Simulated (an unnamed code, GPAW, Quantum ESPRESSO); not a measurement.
# Bands by layer and vacuum level of bilayer T-SnO2, part 2 of 8

Wanted: the bands by layer, the work function or ionisation potential, and valence spectra of bilayer T-SnO2.

unnamed code, Quantum ESPRESSO 7.5 and GPAW 26.7.0; DFT, PBEsol, plane-wave PAW, default files, scalar-relativistic (the session's first sound run).

So far, gap on the k-mesh (eV): step 3 (relaxing the atoms) 2.24.

## Step 4: Bands by layer (continued)

A(k,E), top over k along the path and E. Zero: valence-band maximum.

Values in eV⁻¹, 12 rows by 16 columns, each cell a mean:
```
0.01 0.01 0.05 0.49 0.24 0.02 0.03 0.02 0.04 0.48 0.42 0.10 0.07 0.04 0.01 0.01
0.01 0.01 0.01 0.02 0.41 0.28 0.03 0.10 0.52 0.17 0.02 0.01 0.01 0.01 0.01 0.01
0.01 0.01 0.01 0.01 0.03 0.40 0.58 0.55 0.12 0.01 0.01 0.01 0.01 0.01 0.01 0.01
0.01 0.01 0.01 0.01 0.02 0.03 0.08 0.04 0.02 0.01 0.01 0.01 0.01 0.01 0.01 0.01
0.06 0.06 0.06 0.05 0.04 0.04 0.04 0.04 0.04 0.05 0.05 0.05 0.05 0.05 0.06 0.06
1.17 1.09 0.97 0.83 0.80 0.75 0.58 0.72 0.97 1.09 1.11 1.15 1.15 1.12 1.15 1.17
0.07 0.13 0.55 0.94 1.03 1.49 2.34 1.97 0.96 0.71 0.68 0.65 0.66 0.59 0.14 0.07
0.39 0.57 0.36 0.48 0.92 0.79 0.13 0.37 1.04 0.68 0.28 0.09 0.07 0.13 0.53 0.40
0.69 0.66 0.68 0.72 0.37 0.17 0.44 0.31 0.14 0.61 0.70 0.62 0.61 0.62 0.49 0.61
0.81 0.66 0.58 0.17 0.48 0.53 0.25 0.38 0.62 0.18 0.36 0.60 0.60 0.63 0.80 0.87
0.03 0.04 0.10 0.60 0.20 0.02 0.01 0.02 0.04 0.51 0.31 0.05 0.06 0.05 0.04 0.03
0.26 0.58 0.60 0.07 0.01 0.01 0.01 0.01 0.01 0.02 0.37 0.63 0.60 0.57 0.47 0.24
```
Columns: k along the path (Å⁻¹) from 0 to 3.07; rows upwards: E (eV) from -6.56 to 4.99.

A(k,E), middle over k along the path and E. Zero: valence-band maximum.

Ten even steps from '_' (0.01 eV⁻¹) to '@' (3.20 eV⁻¹), each cell a mean:
```
____________::______________________::::..__________________
______________::..________________::..______________________
________________::..____________::__________________________
__________________....______..::____________________________
____________________..........______________________________
______________________......________________________________
____________________________________________________________
____________________________________________________________
____________________________________________________________
------::::::::::....__________....::::::::::::::::::::------
========------------==--::--==++++++++++++++++++++++========
______....::==******##%%@@%%**==::::......::::::..__________
________::==--......++%%##%%**==::::::::::::::::::--::______
____::--..____..--++--______::++==::________________::--____
----..____::--::==..__________..--::----..____________..----
____..----....--__________________::::..::--------::________
**++--....--::______::--::--::..____..--::________..--++****
__..::::::______..::__________::::______..------------::..__
______________::..______________..::________________________
____________::..____________________::..____________________
________..::__________________________::::__________________
__..::::..________________________________::::::::::::....__
```
Columns: k along the path (Å⁻¹) from 0 to 3.07; rows upwards: E (eV) from -6.56 to 4.99.

Peaks of A(k,E) at the labelled points: for each region the eleven nearest the zero at most, each over 6 % of that point's highest, and the highest may be left out; weight and spread sum the levels within three half widths or 0.3 eV, so near peaks share levels. Peaks of the spectral function, the first 40 of 60 rows:

| point | weight on | E (eV) | A (1/eV) | weight near the peak | rms spread of levels (eV) |
| --- | --- | --- | --- | --- | --- |
| K | total | -3.76 | 12.2 | 4 | 0.047 |
| K | total | -2.74 | 6.412 | 2 | 0.041 |
| K | total | -0.46 | 5.267 | 3 | 0.097 |
| K | total | -0.28 | 8.33 | 4 | 0.146 |
| K | total | -0.08 | 5.241 | 3 | 0.1 |
| K | top | -3.76 | 3.897 | 1.317 | 0.05 |
| K | top | -2.74 | 1.868 | 0.581 | 0.041 |
| K | top | -0.46 | 1.527 | 1.007 | 0.091 |
| K | top | -0.28 | 2.982 | 1.259 | 0.132 |
| K | top | -0.08 | 1.463 | 0.998 | 0.093 |
| K | middle | -3.76 | 4.363 | 1.354 | 0.041 |
| K | middle | -2.74 | 2.653 | 0.83 | 0.041 |
| K | middle | -0.48 | 2.239 | 0.978 | 0.103 |
| K | middle | -0.28 | 2.35 | 1.468 | 0.167 |
| K | middle | -0.08 | 2.291 | 0.996 | 0.105 |
| Γ | total | -3.7 | 4.487 | 2 | 0.105 |
| Γ | total | -3.5 | 4.521 | 2 | 0.105 |
| Γ | total | -1.4 | 16.23 | 4 | 0.012 |
| Γ | total | -0.96 | 19.55 | 5 | 0.019 |
| Γ | total | -0.56 | 4.806 | 1 | 0 |
| Γ | total | 2.22 | 4.117 | 1 | 0 |
| Γ | total | 2.7 | 4.105 | 1 | 0 |
| Γ | top | -3.7 | 1.469 | 0.675 | 0.105 |
| Γ | top | -3.5 | 1.569 | 0.675 | 0.105 |
| Γ | top | -1.4 | 4.681 | 1.148 | 0.012 |
| Γ | top | -0.96 | 6.144 | 1.574 | 0.019 |
| Γ | top | -0.56 | 1.606 | 0.34 | 0 |
| Γ | top | 2.22 | 1.399 | 0.34 | 0 |
| Γ | top | 2.7 | 1.397 | 0.341 | 0 |
| Γ | middle | -3.7 | 1.541 | 0.647 | 0.105 |
| Γ | middle | -3.5 | 1.376 | 0.647 | 0.105 |
| Γ | middle | -1.4 | 6.803 | 1.689 | 0.012 |
| Γ | middle | -0.96 | 7.2 | 1.835 | 0.019 |
| Γ | middle | -0.56 | 1.577 | 0.317 | 0 |
| Γ | middle | 2.22 | 1.301 | 0.316 | 0 |
| Γ | middle | 2.7 | 1.286 | 0.313 | 0 |
| M | total | -6.46 | 7.232 | 2 | 0.025 |
| M | total | -4.38 | 5.776 | 2 | 0.05 |
| M | total | -4.34 | 5.786 | 2 | 0.05 |
| M | total | -3.2 | 7.779 | 2 | 0.012 |

The DOS has structure finer than the step of the table below, so its rows give means over 1 eV, whole bins alone (the curve runs from -22.4 to 9.21 eV). Peaks (eV: height): total -19.6: 41.7, -15.1: 7.71, -0.6: 10.8; O 2p -4.0: 4.12, -3.1: 3.74, -1.4: 5.50, -0.6: 10.5; Sn 5p -4.0: 1.22, 7.0: 1.90, 7.6: 1.77, 8.8: 1.60; Sn 5s -6.4: 1.75, 4.9: 0.898, 5.3: 1.96, 5.7: 1.22; O 2s -20.4: 1.30, -17.3: 1.69, -16.9: 2.55, -15.1: 5.88.

Table of DOS by E, zero at the valence-band maximum; means over each step; values in states/eV/cell:

| E (eV) | total | O 2p | Sn 5p | Sn 5s | O 2s | Sn 4d |
| --- | --- | --- | --- | --- | --- | --- |
| -21 | 0.641 | 0.00651 | 0.00373 | 0.00343 | 0.104 | 0.524 |
| -20 | 15.5 | 0.146 | 0.0900 | 0.0353 | 0.601 | 14.6 |
| -19 | 3.84 | 0.00893 | 0.00476 | 7.1e-4 | 0.00475 | 3.82 |
| -18 | 0.883 | 0.0143 | 0.0907 | 0.166 | 0.513 | 0.0967 |
| -17 | 2.36 | 0.0377 | 0.475 | 0.131 | 1.58 | 0.129 |
| -16 | 1.60 | 0.0127 | 0.240 | 0.00789 | 1.19 | 0.136 |
| -15 | 3.16 | 0.0170 | 0.182 | 0.0461 | 2.42 | 0.491 |
| -14 | 0 | 0 | 0 | 0 | 0 | 0 |
| -13 | 0 | 0 | 0 | 0 | 0 | 0 |
| -12 | 0 | 0 | 0 | 0 | 0 | 0 |
| -11 | 0 | 0 | 0 | 0 | 0 | 0 |
| -10 | 0 | 0 | 0 | 0 | 0 | 0 |
| -9 | 0 | 0 | 0 | 0 | 0 | 0 |
| -8 | 0 | 0 | 0 | 0 | 0 | 0 |
| -7 | 0.639 | 0.337 | 2.6e-4 | 0.280 | 0.0160 | 0.00173 |
| -6 | 1.98 | 1.05 | 0.00314 | 0.780 | 0.122 | 0.00780 |
| -5 | 0.874 | 0.474 | 0.00596 | 0.272 | 0.115 | 0.00215 |
| -4 | 3.87 | 2.72 | 0.733 | 0.122 | 0.225 | 0.0187 |
| -3 | 3.38 | 2.69 | 0.528 | 0.00967 | 0.0895 | 0.0178 |
| -2 | 3.13 | 2.72 | 0.297 | 0.00613 | 0.0484 | 0.0169 |
| -1 | 5.79 | 5.48 | 0.138 | 0.00527 | 0.0357 | 0.0591 |
| 0 | 4.34 | 4.24 | 0.0191 | 0.00537 | 0.00848 | 0.0254 |
| 1 | 0 | 0 | 0 | 0 | 0 | 0 |
| 2 | 0.0284 | 0.00910 | 5.5e-4 | 0.0137 | 0.00416 | 5.0e-5 |
| 3 | 0.338 | 0.123 | 0.0156 | 0.145 | 0.0448 | 4.7e-4 |
| 4 | 0.602 | 0.245 | 0.0327 | 0.244 | 0.0648 | 6.0e-4 |
| 5 | 1.89 | 0.810 | 0.0414 | 0.881 | 0.0824 | 0.00158 |
| 6 | 1.65 | 0.580 | 0.342 | 0.589 | 0.0786 | 9.7e-4 |
| 7 | 1.67 | 0.148 | 1.24 | 0.0181 | 0.195 | 0.00113 |
| 8 | 1.89 | 0.163 | 1.04 | 0.0189 | 0.129 | 8.3e-4 |

Simulated valence spectra by photon energy, shown to 13 eV, since a deeper line would dwarf them at some energies; the 100 % can be that line's tail at the edge; this run's widths, added to any smearing of the DOS itself: Gaussian 0.15 eV, Lorentzian 0.05 eV. Intensity against binding energy, zero at the valence-band maximum; values in % of the maximum within 13 eV:

| binding energy (eV) | 21.2 eV | 60 eV | 400 eV | 1486.7 eV | 8047.8 eV |
| --- | --- | --- | --- | --- | --- |
| -1 | 0.440 | 0.448 | 0.486 | 0.493 | 0.0935 |
| 0 | 47.7 | 45.4 | 45.7 | 31.6 | 3.19 |
| 1 | 28.5 | 28.5 | 29.6 | 26.9 | 4.14 |
| 2 | 24.8 | 23.8 | 25.9 | 26.5 | 7.77 |
| 3 | 34.2 | 32.6 | 38.6 | 48.0 | 17.0 |
| 4 | 41.1 | 39.3 | 53.9 | 82.2 | 37.0 |
| 5 | 4.15 | 4.56 | 9.53 | 19.8 | 15.0 |
| 6 | 10.6 | 11.3 | 22.3 | 52.3 | 48.1 |
| 7 | 0.522 | 0.582 | 1.06 | 2.61 | 2.34 |
| 8 | 0.0927 | 0.149 | 0.292 | 0.705 | 0.318 |
| 9 | 0.0512 | 0.118 | 0.255 | 0.641 | 0.193 |
| 10 | 0.0345 | 0.118 | 0.276 | 0.718 | 0.173 |
| 11 | 0.0254 | 0.133 | 0.335 | 0.888 | 0.191 |
| 12 | - | 0.165 | 0.451 | 1.20 | 0.245 |

Maxima picked by a test of local sharpness, so broad peaks and shoulders can be missing; peaks within 0.45 eV of a curve's cut are left out. Valence peaks, by row, the first 40 of 65 rows:

| photon energy (eV) | binding energy (eV) | height (% of the maximum within 13 eV) | main shell | its share (%) |
| --- | --- | --- | --- | --- |
| 21.2 | 6.413 | 20.5 | O 2p | 99.69 |
| 21.2 | 5.463 | 8.073 | O 2p | 99.58 |
| 21.2 | 4.713 | 6.765 | O 2p | 99.06 |
| 21.2 | 4.013 | 42.15 | O 2p | 93.67 |
| 21.2 | 3.563 | 32.69 | O 2p | 94.75 |
| 21.2 | 3.063 | 36.8 | O 2p | 95.53 |
| 21.2 | 2.413 | 29.72 | O 2p | 96.61 |
| 21.2 | 1.363 | 54.19 | O 2p | 98.58 |
| 21.2 | 0.5625 | 100 | O 2p | 99.87 |
| 60 | 20.36 | 279.1 | Sn 4d | 97.92 |
| 60 | 19.56 | 1422 | Sn 4d | 99.84 |
| 60 | 17.76 | 15.73 | Sn 4d | 66.2 |
| 60 | 17.26 | 14.17 | Sn 4d | 49.45 |
| 60 | 16.91 | 17.6 | O 2s | 55.31 |
| 60 | 16.51 | 14.79 | Sn 4d | 51.42 |
| 60 | 15.11 | 67.18 | Sn 4d | 65.51 |
| 60 | 6.413 | 21.62 | O 2p | 89.83 |
| 60 | 4.013 | 40.25 | O 2p | 93.28 |
| 60 | 3.613 | 31.83 | O 2p | 92.63 |
| 60 | 3.063 | 35.04 | O 2p | 95.24 |
| 60 | 2.413 | 28.5 | O 2p | 95.71 |
| 60 | 1.363 | 52.98 | O 2p | 96.45 |
| 60 | 0.5625 | 100 | O 2p | 95.54 |
| 400 | 20.36 | 653.9 | Sn 4d | 93.25 |
| 400 | 19.56 | 3173 | Sn 4d | 99.8 |
| 400 | 17.61 | 71.83 | O 2s | 64.82 |
| 400 | 17.26 | 76.89 | O 2s | 73.79 |
| 400 | 16.91 | 105.7 | O 2s | 80.23 |
| 400 | 16.56 | 78.98 | O 2s | 76.22 |
| 400 | 16.06 | 72.28 | O 2s | 76.07 |
| 400 | 15.11 | 298 | O 2s | 66.04 |
| 400 | 6.413 | 40.17 | O 2p | 45.6 |
| 400 | 4.063 | 55.86 | O 2p | 63.23 |
| 400 | 3.613 | 42.67 | O 2p | 65.06 |
| 400 | 3.063 | 41.47 | O 2p | 75.98 |
| 400 | 1.363 | 56.27 | O 2p | 85.08 |
| 400 | 0.5625 | 100 | O 2p | 89.5 |
| 1487 | 20.36 | 1957 | Sn 4d | 95.7 |
| 1487 | 19.56 | 9737 | Sn 4d | 99.89 |
| 1487 | 17.66 | 174.7 | O 2s | 48.65 |

The planar mean, electrostatic potential oscillates, so the rows of the table below give means over windows of 1 Å about each position, cut where the curve ends. Its maxima inside the range that stand out by 2 % of the span (Å: eV): 8.7: -0.934, 11.2: 7.87, 13.8: -0.934. Its minima: 7.9: -7.81, 9.4: -7.89, 13.0: -7.89, 14.5: -7.81.

From the valence-band maximum. Planar mean, electrostatic potential against z; means over each step:

| z (Å) | planar mean, electrostatic potential (eV) |
| --- | --- |
| 0 | 8.13 |
| 1 | 8.13 |
| 2 | 8.13 |
| 3 | 8.13 |
| 4 | 8.13 |
| 5 | 8.13 |
| 6 | 8.03 |
| 7 | 4.51 |
| 8 | -5.41 |
| 9 | -4.04 |
| 10 | -0.0605 |
| 11 | 7.64 |
| 12 | 5.08 |
| 13 | -5.39 |
| 14 | -3.68 |
| 15 | -0.947 |
| 16 | 7.67 |
| 17 | 8.12 |
| 18 | 8.13 |
| 19 | 8.13 |
| 20 | 8.13 |
| 21 | 8.13 |
| 22 | 8.13 |

The intensity has structure finer than the step of the table below, so its rows give means over 1 eV, whole bins alone (the curve runs from -22.4 to 1.41 eV). Peaks (eV: height): O K -6.4: 18.8, -4.0: 38.9, -1.4: 54.8, -0.6: 99.0; O K, E along x -6.4: 26.7, -3.1: 45.1, -1.4: 51.6, -0.7: 89.4; O K, E along y -6.4: 26.7, -3.1: 45.1, -1.4: 51.6, -0.7: 89.4; O K, E along z -1.4: 61.2, -0.3: 185.

Shapes are the site's partial DOS without matrix elements, which overweights lines from ligand s bands. Intensity against emission energy less the core level's binding energy, zero at the valence-band maximum; means over each step; values in % of the unpolarised maximum:

| emission energy less the core level's binding energy (eV) | O K | O K, E along x | O K, E along y | O K, E along z |
| --- | --- | --- | --- | --- |
| -21 | 0.165 | 0.0927 | 0.0927 | 0.310 |
| -20 | 1.50 | 1.45 | 1.45 | 1.60 |
| -19 | 0.282 | 0.320 | 0.320 | 0.206 |
| -18 | 0.212 | 0.0970 | 0.0970 | 0.443 |
| -17 | 0.452 | 0.220 | 0.220 | 0.916 |
| -16 | 0.205 | 0.156 | 0.156 | 0.304 |
| -15 | 0.229 | 0.267 | 0.267 | 0.153 |
| -14 | 0.0554 | 0.0579 | 0.0579 | 0.0505 |
| -13 | 0.0589 | 0.0618 | 0.0618 | 0.0531 |
| -12 | 0.0712 | 0.0758 | 0.0758 | 0.0619 |
| -11 | 0.0908 | 0.0984 | 0.0984 | 0.0754 |
| -10 | 0.123 | 0.136 | 0.136 | 0.0957 |
| -9 | 0.183 | 0.211 | 0.211 | 0.128 |
| -8 | 0.346 | 0.424 | 0.424 | 0.190 |
| -7 | 4.74 | 6.74 | 6.74 | 0.727 |
| -6 | 12.1 | 16.6 | 16.6 | 2.86 |
| -5 | 7.30 | 8.44 | 8.44 | 5.02 |
| -4 | 30.9 | 34.6 | 34.6 | 23.5 |
| -3 | 32.3 | 38.9 | 38.9 | 19.0 |
| -2 | 33.3 | 37.5 | 37.5 | 25.0 |
| -1 | 62.1 | 60.3 | 60.3 | 65.7 |
| 0 | 49.1 | 20.7 | 20.7 | 106 |

Shapes are the site's partial DOS without matrix elements, which overweights lines from ligand s bands. Emission peaks, by row:

| line | energy (eV) | height (%) |
| --- | --- | --- |
| O K | -6.413 | 19.17 |
| O K | -5.463 | 8.306 |
| O K | -4.013 | 39.29 |
| O K | -3.113 | 36.86 |
| O K | -2.413 | 30.19 |
| O K | -1.413 | 54.91 |
| O K | -0.5625 | 100 |
| O K, E along x | -6.413 | 27.29 |
| O K, E along x | -5.463 | 10.59 |
| O K, E along x | -4.013 | 44.63 |
| O K, E along x | -3.113 | 45.29 |
| O K, E along x | -2.413 | 36.25 |
| O K, E along x | -1.413 | 51.64 |
| O K, E along x | -0.6625 | 90.74 |
| O K, E along y | -6.413 | 27.29 |
| O K, E along y | -5.463 | 10.59 |
| O K, E along y | -4.013 | 44.63 |
| O K, E along y | -3.113 | 45.29 |
| O K, E along y | -2.413 | 36.25 |
| O K, E along y | -1.413 | 51.64 |
| O K, E along y | -0.6625 | 90.74 |
| O K, E along z | -4.013 | 28.63 |
| O K, E along z | -2.463 | 18.16 |
| O K, E along z | -1.413 | 61.46 |
| O K, E along z | -0.3125 | 185 |

The spectra weight each projected shell by its atomic cross section (Dirac–Hartree–Slater) and angular factor, for unpolarised light with the analyser at 54.7° from the beam. Broadening, on top of any smearing of the DOS itself: a Gaussian of 0.15 eV and a Lorentzian of 0.05 eV plus 0 times the binding energy (full widths), Fermi edge at 20 K. Each atom is damped by exp[−depth/(λ cos θ)], θ = 45° from the normal, λ from the universal curve. Curves are cut 10 eV under the photon energy, above any shell that the free atom's threshold puts out of reach, or at the lower edge of the window: 11.2 eV at 21.2 eV, 22.4 eV at 60 eV, 22.4 eV at 400 eV, 22.4 eV at 1486.7 eV and 22.4 eV at 8047.8 eV. Dipole terms alone, which is rough above 3 keV; no background, satellites or final-state effects.

Share of each shell in the spectrum's area (%), by photon energy:

| shell | 21.2 eV | 60 eV | 400 eV | 1486.7 eV | 8047.8 eV |
| --- | --- | --- | --- | --- | --- |
| O 2s | 0.0 | 3.0 | 11.8 | 8.0 | 11.3 |
| O 2p | 98.0 | 18.5 | 7.9 | 1.5 | 0.4 |
| Sn 5s | 0.0 | 0.1 | 0.7 | 1.4 | 9.7 |
| Sn 5p | 2.0 | 0.1 | 0.6 | 1.2 | 4.8 |
| Sn 4d | 0.0 | 78.4 | 79.0 | 87.9 | 73.8 |

Regions along c: top from 13.1 to 18.9 Å, middle from 9.4 to 13.1 Å.

States with weight above 0.08 nearest the zero at K of the zone, within the window kept, -6.7 to 5.1 eV (levels that the program groups as degenerate share a row):

| E (eV) | weight, total | weight, top | weight, middle |
| --- | --- | --- | --- |
| -3.80 | 1.00 | 0.40 | 0.20 |
| -3.80 | 1.00 | 0.25 | 0.50 |
| -3.73 | 1.00 | 0.26 | 0.48 |
| -3.69 | 1.00 | 0.41 | 0.17 |
| -2.79 | 1.00 | 0.29 | 0.41 |
| -2.70 | 1.00 | 0.29 | 0.42 |
| -0.48 | 1.00 | 0.26 | 0.47 |
| -0.31 | 1.00 | 0.38 | 0.25 |
| -0.26 | 1.00 | 0.37 | 0.26 |
| -0.07 | 1.00 | 0.25 | 0.49 |

States with weight above 0.08 nearest the zero at Γ of the zone, within the window kept, -6.7 to 5.1 eV (levels that the program groups as degenerate share a row):

| E (eV) | weight, total | weight, top | weight, middle |
| --- | --- | --- | --- |
| -3.71 | 1.00 | 0.32 | 0.35 |
| -3.50 | 1.00 | 0.35 | 0.30 |
| -1.42 | 2.00 | 0.55 | 0.88 |
| -1.40 | 2.00 | 0.59 | 0.80 |
| -1.00 | 1.00 | 0.33 | 0.34 |
| -0.97 | 2.00 | 0.64 | 0.71 |
| -0.95 | 2.00 | 0.60 | 0.78 |
| -0.55 | 1.00 | 0.34 | 0.32 |
| 2.22 | 1.00 | 0.34 | 0.32 |
| 2.69 | 1.00 | 0.34 | 0.31 |

States with weight above 0.08 nearest the zero at M of the zone, within the window kept, -6.7 to 5.1 eV (levels that the program groups as degenerate share a row):

| E (eV) | weight, total | weight, top | weight, middle |
| --- | --- | --- | --- |
| -4.42 | 1.00 | 0.32 | 0.36 |
| -4.32 | 1.00 | 0.32 | 0.35 |
| -3.21 | 1.00 | 0.32 | 0.36 |
| -3.18 | 1.00 | 0.32 | 0.35 |
| -1.41 | 1.00 | 0.29 | 0.42 |
| -1.18 | 1.00 | 0.34 | 0.32 |
| -0.56 | 1.00 | 0.29 | 0.41 |
| -0.53 | 1.00 | 0.29 | 0.42 |
| -0.42 | 1.00 | 0.35 | 0.29 |
| -0.13 | 1.00 | 0.31 | 0.38 |

The largest force component on a free atom is 0.072 eV/Å. The relaxation held a dispersion term that this run leaves out, so the two needn't agree; the term doesn't enter the levels.

Run time: 6.2 s on 8 threads of Arm Neoverse V2, shared host (unnamed code, SCF, states at listed k-points, fields at the nuclei and DOS, PBEsol, SnO2, 6 atoms, k-mesh 12×12×1, cutoff 420 eV).

[end of part 2 of 8]

[Logs are printed without paths, hosts, clocks, repeated set-up lines and the standing remarks that a program may print on its own settings, such as how far it seeks lower states.]

[Hosts, paths, dates, database ids (printed as entryN), source tags and the programs' standing remarks are cut or masked in the printed files.]

[Maps of the electrostatic potential energy from the unnamed code leave out the sawtooth potential of an applied field or a dipole correction, so their vacuum need not be flat; work functions include it.]
